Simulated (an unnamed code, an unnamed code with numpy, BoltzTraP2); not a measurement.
## Cs2Se: |S| of electrons against n = N_ionised, fitted and tested on a withheld row

System: Cs2Se, 2 Cs and 1 Se in the cell, space group P-3m1. Cell as run: a = 5.347, b = 5.347, c = 5.231 Å, angles 90.0, 90.0, 120.0°, 3 atoms. From the study “What limits the mobility in Cs2Se”.

Method: DFT LDA, scalar-relativistic, plane waves, PAW (unnamed code). Settings shared by all rows: cutoff 420 eV. The relaxation-time mobilities include in-scattering, computed again from the inputs after a first pass without it. The continuum model cannot tell whether a carrier traps itself on a few atoms, as holes do in many halides and oxides. Two models stand side by side: the polaron model dresses the carrier and counts polar modes alone, while the relaxation-time model keeps the bare mass and adds acoustic and impurity scattering, so their mobilities need not agree. Hellwarth's formula also reads low where kT is well under the phonon energy, by about 3kT/2ħω. These are closed-form models on parabolic, isotropic bands, good for trends.

Parabolic valleys; elastic rates added, polar scattering with in-scattering (Rode's ladder).

Results; the value marked ? is withheld:

```csv
n = N_ionised (cm⁻³),|S| of electrons (μV/K)
1.000e15,937
1.000e16,?
1.000e17,544
1.000e18,354
1.000e19,171
1.000e20,50
```

**Question.** Fit the rows given and predict the |S| of electrons at n = N_ionised = 1.000e16 cm⁻³.

**Law.** For a non-degenerate semiconductor the Seebeck coefficient moves by (k/e) ln 10 = 198 μV/K for each decade of carriers, a straight line in log10 n. Only rows with |S| over 200 μV/K (a picked bound, near the onset of degeneracy) and past any maximum of |S| are used. In symbols, S = c0 + c1 log10 n, with |S| of electrons in μV/K.

**Fit.** Least squares on 3 rows: the means are 16.6667 for log10 n and 611.667 for the value; the sums about the means are Sxx = 4.66667 and Sxy = -908.333. So c1 = Sxy/Sxx = -194.64 and c0 = 611.667 − c1 × 16.6667 = 3855.71.

```csv
n = N_ionised (cm⁻³),log10 n,computed,fit,computed − fit
1.000e15,15,937,936.1,0.9
1.000e17,17,544,546.8,-2.8
1.000e18,18,354,352.2,1.8
```

The slope is -195 μV/K a decade, 98 % of the non-degenerate 198.

**Prediction.** At n = N_ionised = 1.000e16 cm⁻³, log10 n = 16, so the law predicts 741.5 μV/K. The computed value is 739 μV/K, 2.5 below the prediction (0.3 % of it). The row lies between fitted rows, so this is an interpolation.

Wall times in the study that this comes from, which may hold more runs than are used here (LDA, Cs2Se, 3 atoms), all on 2 threads of Arm Neoverse V1, shared host:

| program | run | k-mesh | cutoff | dense mesh | runs | wall time |
| --- | --- | --- | --- | --- | --- | --- |
| unnamed code | SCF | 6×6×4 | 420 eV | – | 2 | 3 to 36 s each |
| unnamed code | cell relaxation | 6×6×4 | 420 eV | – | 1 | 29 s |
| unnamed code | cell relaxation | 6×6×6 | 420 eV | – | 2 | 6.6 to 7.1 s each |
| unnamed code | SCF, dense-mesh levels and bands, from a saved state | 6×6×6 | 420 eV | 12×12×12 | 1 | 15 s |
| unnamed code | SCF and states at listed k-points, from a saved state | 6×6×6 | 420 eV | – | 1 | 14 s |
| BoltzTraP2 | BoltzTraP2 interpolation and integration | – | – | 12×12×12 | 1 | 4.3 s |
| unnamed code | relaxation of atoms and states at listed k-points | 6×6×4 | 420 eV | – | 6 | 7.1 to 13 s each |
| unnamed code | relaxation of atoms | 6×6×4 | 420 eV | – | 1 | 15 s |
| unnamed code | DFPT phonons | 6×6×6 | 420 eV | – | 1 | 2.1 min |

[Launcher and loader lines and one remark on files are left out of these logs.]

[Logs are printed without paths, hosts, clocks, repeated set-up lines and the standing remarks that a program may print on its own settings, such as how far it seeks lower states.]

[Hosts, paths, dates, database ids (printed as entryN), source tags and the programs' standing remarks are cut or masked in the printed files.]
